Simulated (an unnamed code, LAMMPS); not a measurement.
## Neighbourhoods of single atoms in glassy 70SiO2-16B2O3-7Na2O-7K2O (mol %) (146 atoms)

Density of this cell: 2.33 g/cm³. The cell holds 146 atoms: 31 Si, 14 B, 6 Na, 6 K and 89 O. Its edges and angles: a = 12.609 Å, b = 12.609 Å, c = 12.609 Å, α = 90.0°, β = 90.0°, γ = 90.0°. 146 atoms (31 Si, 14 B, 6 Na, 6 K, 89 O) placed at random at 2.25 g/cm³, melted at 3000 K for 20 ps at fixed volume with the Buckingham and Coulomb pair potential of Guillot and Sator (Geochim. Cosmochim. Acta 71, 1249 (2007)) with the boron terms of Wang et al. (J. Non-Cryst. Solids 498, 294 (2018)). Quenched from 3000 K to 300 K at 20 K/ps and fixed volume, held 10 ps at zero pressure.

Computed with the unnamed code: Kohn-Sham DFT, PBE, PAW (set soft_2), plane waves; cutoff 420 eV, Γ point, fixed occupations. Geometry: the geometry as built.

The whole cell was solved; only parts of it are printed.

Local excerpt of 35 atoms (numbers count through the whole input) about Si25, which bears the longest force; x, y, z are measured from there.

```tsv
atom	x	y	z	distance (Å)	bonds	Löwdin charge (e)	Fx	Fy	Fz (eV/Å)
Si25	0.00	0.00	0.00	0.00	4	1.65	3.93	0.22	4.04
O131	-1.17	1.06	-0.02	1.58	3	-0.69	-2.60	0.36	-1.35
O108	0.73	-0.11	1.44	1.62	3	-0.95	-0.54	-0.48	-0.55
O146	1.10	0.36	-1.18	1.66	3	-0.61	1.25	0.52	-1.33
O104	-0.52	-1.54	-0.32	1.66	4	-0.84	-1.96	-1.31	-0.45
B41	-0.89	2.38	0.57	2.61	4	0.60	1.71	1.55	0.58
O69	0.62	2.51	0.60	2.66	2	-0.65	1.66	0.81	1.28
B40	1.93	1.45	-1.48	2.83	3	0.65	-0.23	0.90	0.12
Si6	0.41	-2.86	-0.66	2.96	4	1.74	1.83	1.40	-2.36
O117	1.90	-2.42	0.05	3.07	3	-0.60	-0.58	-1.03	0.38
B39	2.98	-1.58	-0.03	3.38	3	0.65	0.19	1.28	0.05
O139	-1.41	2.43	1.92	3.40	3	-0.65	0.82	-0.76	0.63
Na47	0.85	-2.36	2.39	3.46	4	0.80	-0.46	0.90	0.04
O67	1.34	2.60	-2.04	3.56	3	-0.59	-0.51	0.14	-1.62
K57	-1.25	1.21	-3.18	3.62	5	0.87	0.07	0.05	-0.26
O132	0.63	-2.77	-2.28	3.64	2	-0.79	0.68	-0.67	1.35
Na46	0.22	1.29	3.45	3.69	6	0.81	-0.05	-0.46	-0.81
O143	3.42	-0.85	1.12	3.70	2	-0.60	0.02	-1.24	-0.80
K55	-3.10	-1.66	1.30	3.75	3	0.86	1.14	0.44	1.26
O85	-1.31	3.51	-0.20	3.75	2	-0.42	-1.62	1.67	-1.29
O129	2.96	1.84	1.52	3.81	2	-0.79	2.02	-2.17	0.28
K52	-3.17	-1.43	-1.61	3.84	3	0.84	0.19	-0.61	-1.62
O110	3.32	1.46	-1.30	3.85	2	-0.58	-0.96	-1.16	-0.36
Si29	1.96	3.09	1.44	3.93	4	1.72	-2.50	-0.13	-1.61
O66	-1.07	-1.29	3.59	3.96	4	-0.95	0.28	0.53	1.00
O115	3.75	-1.50	-1.17	4.21	3	-0.59	-0.65	-0.36	1.40
O107	-0.20	-4.22	0.01	4.23	2	-0.79	-0.54	1.24	0.64
Si26	3.68	0.46	2.04	4.23	4	1.78	-0.34	1.72	-1.85
Si10	0.55	-2.50	-3.93	4.69	4	1.67	-2.32	-1.55	0.38
O133	1.55	3.34	3.02	4.76	3	-0.81	-0.42	-0.53	1.18
O76	1.48	-1.24	-4.36	4.76	2	-0.79	1.63	1.57	-0.81
O112	3.20	0.24	3.57	4.80	2	-0.78	0.07	-0.25	1.75
O73	-4.02	2.25	-1.41	4.82	3	-0.79	0.55	-2.23	0.53
Si7	-2.34	2.89	3.11	4.85	4	1.73	-2.03	0.23	-1.12
O92	-0.99	-2.41	-4.23	4.97	1	-0.89	0.34	0.57	-0.23
```

The column of bonds counts only the pairs O-Si within 2.08 Å, O-B within 1.83 Å, O-K within 3.38 Å, O-Na within 2.93 Å; other neighbours, such as metal atoms beside each other in a compound, aren't counted, and periodic images can show an atom twice.

Local excerpt of 51 atoms (numbers count through the whole input) about Na46, one of the 6 Na atoms; x, y, z are measured from there.

```tsv
atom	x	y	z	distance (Å)	bonds	Löwdin charge (e)	Fx	Fy	Fz (eV/Å)
Na46	0.00	0.00	0.00	0.00	6	0.81	-0.05	-0.46	-0.81
O133	1.34	2.05	-0.43	2.49	3	-0.81	-0.42	-0.53	1.18
O108	0.51	-1.40	-2.01	2.50	3	-0.95	-0.54	-0.48	-0.55
O139	-1.62	1.14	-1.53	2.50	3	-0.65	0.82	-0.76	0.63
O79	0.90	-1.90	1.50	2.58	3	-0.81	2.04	1.01	0.25
O100	-0.28	1.11	2.57	2.81	3	-0.61	-0.11	-0.22	-0.53
O66	-1.28	-2.57	0.14	2.88	4	-0.95	0.28	0.53	1.00
O118	-1.70	2.27	0.90	2.97	3	-0.63	1.21	0.28	0.88
Si7	-2.56	1.60	-0.34	3.04	4	1.73	-2.03	0.23	-1.12
Si24	-0.60	-2.54	1.63	3.08	4	1.65	-2.77	-2.17	-2.88
O69	0.40	1.22	-2.85	3.12	2	-0.65	1.66	0.81	1.28
O112	2.99	-1.05	0.12	3.17	2	-0.78	0.07	-0.25	1.75
Si29	1.75	1.80	-2.02	3.22	4	1.72	-2.50	-0.13	-1.61
B37	-1.42	1.86	2.22	3.22	3	0.64	-0.28	-0.04	0.20
O114	-3.22	0.32	0.42	3.27	2	-0.81	0.31	-0.48	0.17
B41	-1.11	1.09	-2.88	3.27	4	0.60	1.71	1.55	0.58
O129	2.75	0.55	-1.93	3.40	2	-0.79	2.02	-2.17	0.28
Si11	2.55	-2.03	1.33	3.52	4	1.77	-1.86	-0.99	0.05
O125	2.05	2.02	2.18	3.61	2	-0.77	0.85	0.30	-0.25
Si9	2.26	2.75	0.74	3.64	4	1.77	-0.47	1.22	-2.25
O64	-1.54	-1.85	2.78	3.68	2	-0.78	-0.27	0.01	0.40
Si25	-0.22	-1.29	-3.45	3.69	4	1.65	3.93	0.22	4.04
O131	-1.39	-0.23	-3.47	3.74	3	-0.69	-2.60	0.36	-1.35
Si15	1.18	1.29	3.33	3.76	4	1.78	-1.81	1.36	0.45
Si26	3.46	-0.83	-1.41	3.83	4	1.78	-0.34	1.72	-1.85
Na47	0.64	-3.65	-1.06	3.85	4	0.80	-0.46	0.90	0.04
O144	1.77	-0.06	3.97	4.35	2	-0.77	0.72	-0.41	0.34
O143	3.20	-2.14	-2.33	4.50	2	-0.60	0.02	-1.24	-0.80
O122	-2.28	2.23	3.19	4.51	2	-0.58	0.05	-0.47	0.22
O85	-1.53	2.22	-3.65	4.54	2	-0.42	-1.62	1.67	-1.29
O119	-0.29	-4.18	1.81	4.57	2	-0.59	0.43	-2.02	-0.14
O77	-3.73	2.45	-1.00	4.57	2	-0.66	-0.70	0.62	0.04
O90	3.78	2.65	0.17	4.62	2	-0.77	-0.42	-0.68	1.45
O111	2.91	-3.55	0.79	4.66	2	-0.79	0.09	0.63	-0.70
O101	3.18	-1.94	2.84	4.69	2	-0.78	0.34	0.37	-0.21
Si22	-4.56	-0.26	1.11	4.70	4	1.78	2.01	1.58	2.12
O130	1.73	4.35	0.51	4.71	2	-0.78	-0.51	0.02	0.63
O123	-4.03	-1.51	2.01	4.75	3	-0.82	-1.33	-0.61	-1.27
O93	2.41	3.12	-2.65	4.75	2	-0.65	-0.59	-0.07	0.17
O104	-0.74	-2.83	-3.77	4.77	4	-0.84	-1.96	-1.31	-0.45
O146	0.88	-0.93	-4.64	4.81	3	-0.61	1.25	0.52	-1.33
K55	-3.32	-2.95	-2.15	4.93	3	0.86	1.14	0.44	1.26
Si3	-3.14	-2.21	3.22	5.01	4	1.68	0.88	-0.46	0.20
O75	0.82	2.32	4.58	5.20	2	-0.78	0.69	-0.54	-0.18
Si14	2.50	-1.52	4.30	5.20	4	1.77	-0.93	-1.74	1.17
B40	1.71	0.16	-4.93	5.23	3	0.65	-0.23	0.90	0.12
B39	2.77	-2.87	-3.48	5.29	3	0.65	0.19	1.28	0.05
O117	1.68	-3.71	-3.40	5.30	3	-0.60	-0.58	-1.03	0.38
O62	5.09	-0.53	-1.42	5.31	2	-0.58	1.61	-0.35	0.19
Na51	-2.05	4.76	1.52	5.40	6	0.84	-0.78	-0.14	-0.38
O98	0.19	5.17	-1.60	5.41	2	-0.76	-0.25	0.25	0.40
```

The column of bonds counts only the pairs O-Si within 2.08 Å, O-B within 1.83 Å, O-K within 3.38 Å, O-Na within 2.93 Å; other neighbours, such as metal atoms beside each other in a compound, aren't counted, and periodic images can show an atom twice.

Local excerpt of 22 atoms (numbers count through the whole input) about O85, whose charge lies farthest from its element's mean; x, y, z are measured from there.

```tsv
atom	x	y	z	distance (Å)	bonds	Löwdin charge (e)	Fx	Fy	Fz (eV/Å)
O85	0.00	0.00	0.00	0.00	2	-0.42	-1.62	1.67	-1.29
B36	-0.55	1.23	-0.35	1.39	3	0.62	1.73	-3.55	2.65
B41	0.42	-1.13	0.78	1.43	4	0.60	1.71	1.55	0.58
O69	1.93	-1.00	0.81	2.32	2	-0.65	1.66	0.81	1.28
O84	-1.73	1.20	-1.02	2.34	2	-0.57	-0.60	1.46	0.23
O139	-0.10	-1.08	2.12	2.39	3	-0.65	0.82	-0.76	0.63
O141	-0.03	2.39	0.27	2.40	3	-0.61	-0.43	0.54	-0.73
O131	0.14	-2.45	0.19	2.46	3	-0.69	-2.60	0.36	-1.35
O140	0.94	1.10	-2.40	2.81	2	-0.77	0.28	-0.46	0.49
O73	-2.70	-1.26	-1.21	3.22	3	-0.79	0.55	-2.23	0.53
Si13	-2.60	0.20	-1.91	3.23	4	1.76	-1.11	1.58	-3.14
O67	2.65	-0.91	-1.84	3.35	3	-0.59	-0.51	0.14	-1.62
O77	-2.20	0.23	2.66	3.46	2	-0.66	-0.70	0.62	0.04
Si7	-1.03	-0.62	3.31	3.52	4	1.73	-2.03	0.23	-1.12
Si19	1.32	3.27	0.53	3.56	4	1.79	1.13	-0.85	-1.42
Si29	3.28	-0.43	1.64	3.69	4	1.72	-2.50	-0.13	-1.61
Si21	2.43	0.45	-2.79	3.72	4	1.74	1.53	-0.13	2.16
Si25	1.31	-3.51	0.20	3.75	4	1.65	3.93	0.22	4.04
K57	0.07	-2.30	-2.98	3.76	5	0.87	0.07	0.05	-0.26
O86	-1.92	0.12	-3.40	3.91	3	-0.79	0.15	-1.13	0.17
O65	2.51	2.96	-0.55	3.92	2	-0.79	-0.51	0.32	0.29
O113	-3.83	-0.04	0.88	3.93	3	-0.65	0.07	-0.09	-2.32
```

The column of bonds counts only the pairs O-Si within 2.08 Å, O-B within 1.83 Å, O-K within 3.38 Å, O-Na within 2.93 Å; other neighbours, such as metal atoms beside each other in a compound, aren't counted, and periodic images can show an atom twice.

Local excerpt of 34 atoms (numbers count through the whole input) about O90, picked at random; x, y, z are measured from there.

```tsv
atom	x	y	z	distance (Å)	bonds	Löwdin charge (e)	Fx	Fy	Fz (eV/Å)
O90	0.00	0.00	0.00	0.00	2	-0.77	-0.42	-0.68	1.45
Si4	1.25	0.76	-0.67	1.61	4	1.74	0.96	0.63	-2.94
Si9	-1.52	0.10	0.56	1.63	4	1.77	-0.47	1.22	-2.25
O133	-2.45	-0.59	-0.61	2.59	3	-0.81	-0.42	-0.53	1.18
O128	1.35	2.25	0.01	2.63	2	-0.59	-0.25	0.39	0.30
O136	0.85	1.16	-2.23	2.65	3	-0.68	0.25	0.33	-0.44
O130	-2.05	1.70	0.34	2.69	2	-0.78	-0.51	0.02	0.63
O125	-1.73	-0.62	2.01	2.73	2	-0.77	0.85	0.30	-0.25
O82	2.68	-0.02	-0.76	2.79	2	-0.64	-0.72	-0.37	0.44
O81	0.09	1.74	2.52	3.06	2	-0.77	-1.89	-0.04	-0.97
O91	2.19	0.10	2.15	3.07	2	-0.58	-0.55	-1.08	-0.09
Si29	-2.04	-0.85	-2.19	3.11	4	1.72	-2.50	-0.13	-1.61
O129	-1.04	-2.09	-2.10	3.14	2	-0.79	2.02	-2.17	0.28
O93	-1.37	0.47	-2.82	3.17	2	-0.65	-0.59	-0.07	0.17
B35	-0.06	0.87	-3.35	3.46	4	0.59	-0.40	-1.00	0.57
Si27	1.58	1.43	2.89	3.59	4	1.78	3.13	-1.07	1.95
O112	-0.80	-3.70	-0.06	3.78	2	-0.78	0.07	-0.25	1.75
O62	1.30	-3.18	-1.60	3.79	2	-0.58	1.61	-0.35	0.19
Si26	-0.32	-3.47	-1.58	3.83	4	1.78	-0.34	1.72	-1.85
B42	1.71	3.52	-0.36	3.92	3	0.63	0.21	-2.00	0.57
B45	2.92	-0.92	2.78	4.13	3	0.66	-0.15	0.06	-2.25
B33	3.77	0.26	-1.74	4.16	4	0.59	0.75	-1.26	1.88
Si16	-2.95	2.92	-0.35	4.16	4	1.78	2.83	-0.58	0.12
O97	0.43	-0.24	-4.18	4.21	2	-0.66	0.83	-0.28	-1.07
Si8	-0.82	3.01	2.86	4.23	4	1.79	-1.89	0.85	0.56
Si15	-2.60	-1.36	3.16	4.31	4	1.78	-1.81	1.36	0.45
B38	2.70	-3.11	-1.48	4.37	3	0.67	-1.72	0.52	-1.04
O70	3.56	-1.84	1.93	4.45	2	-0.59	-0.72	0.63	1.14
O124	-0.92	4.09	1.66	4.50	2	-0.80	0.65	0.01	0.44
O121	2.63	2.62	2.59	4.52	3	-0.66	-1.01	0.66	0.25
O71	0.72	4.48	-0.43	4.55	2	-0.61	0.37	1.77	0.00
O113	3.47	-0.47	-2.95	4.58	3	-0.65	0.07	-0.09	-2.32
O72	-1.85	4.15	-0.70	4.60	3	-0.81	-0.68	0.88	-0.30
Na46	-3.78	-2.65	-0.17	4.62	6	0.81	-0.05	-0.46	-0.81
```

The column of bonds counts only the pairs O-Si within 2.08 Å, O-B within 1.83 Å, O-K within 3.38 Å, O-Na within 2.93 Å; other neighbours, such as metal atoms beside each other in a compound, aren't counted, and periodic images can show an atom twice.

Length of the force by element:

```tsv
element	coordination	atoms	mean length of the force (eV/Å)	spread	least	most
B	all	14	1.91	1.15	0.343	4.75
K	all	6	0.930	0.593	0.275	1.75
Na	all	6	0.810	0.143	0.601	1.01
O	all	89	1.52	0.751	0.416	3.48
Si	all	31	2.76	1.07	0.599	5.64
```

Löwdin charges by element (they lack the spilled electrons, 0.061 e an atom on average):

```tsv
element	coordination	atoms	mean charge (e)	spread	least	most
B	all	14	0.630	0.0289	0.580	0.672
K	all	6	0.872	0.0169	0.842	0.893
Na	all	6	0.806	0.0214	0.769	0.843
O	all	89	-0.717	0.115	-1.00	-0.425
Si	all	31	1.74	0.0508	1.61	1.79
```

The quench rate of 20 K/ps is many orders above laboratory rates, so the cell is likely richer in defects and strain than a real sample. The force components of 1.2 eV/Å r.m.s. hold both thermal displacement and the mismatch between the potential that made the cell and DFT. The network of bonds at the start is that of the classical potential that made the cell, and needn't be the one that DFT or experiment would give. Only the Γ point is sampled, in a cell whose shortest periodic width is 13 Å. The Löwdin charges lack the electrons that the projection spills, 0.061 e an atom on average.

Cost of the run (unnamed code, SCF and DOS, PBE, K6Na6Si31B14O89, 146 atoms, k-mesh 1×1×1, cutoff 420 eV): 37 s of wall time on 8 threads of Arm Neoverse V1, shared host.

[Logs are printed without paths, hosts, clocks, repeated set-up lines and the standing remarks that a program may print on its own settings, such as how far it seeks lower states.]

[Hosts, paths, dates, database ids (printed as entryN), source tags and the programs' standing remarks are cut or masked in the printed files.]
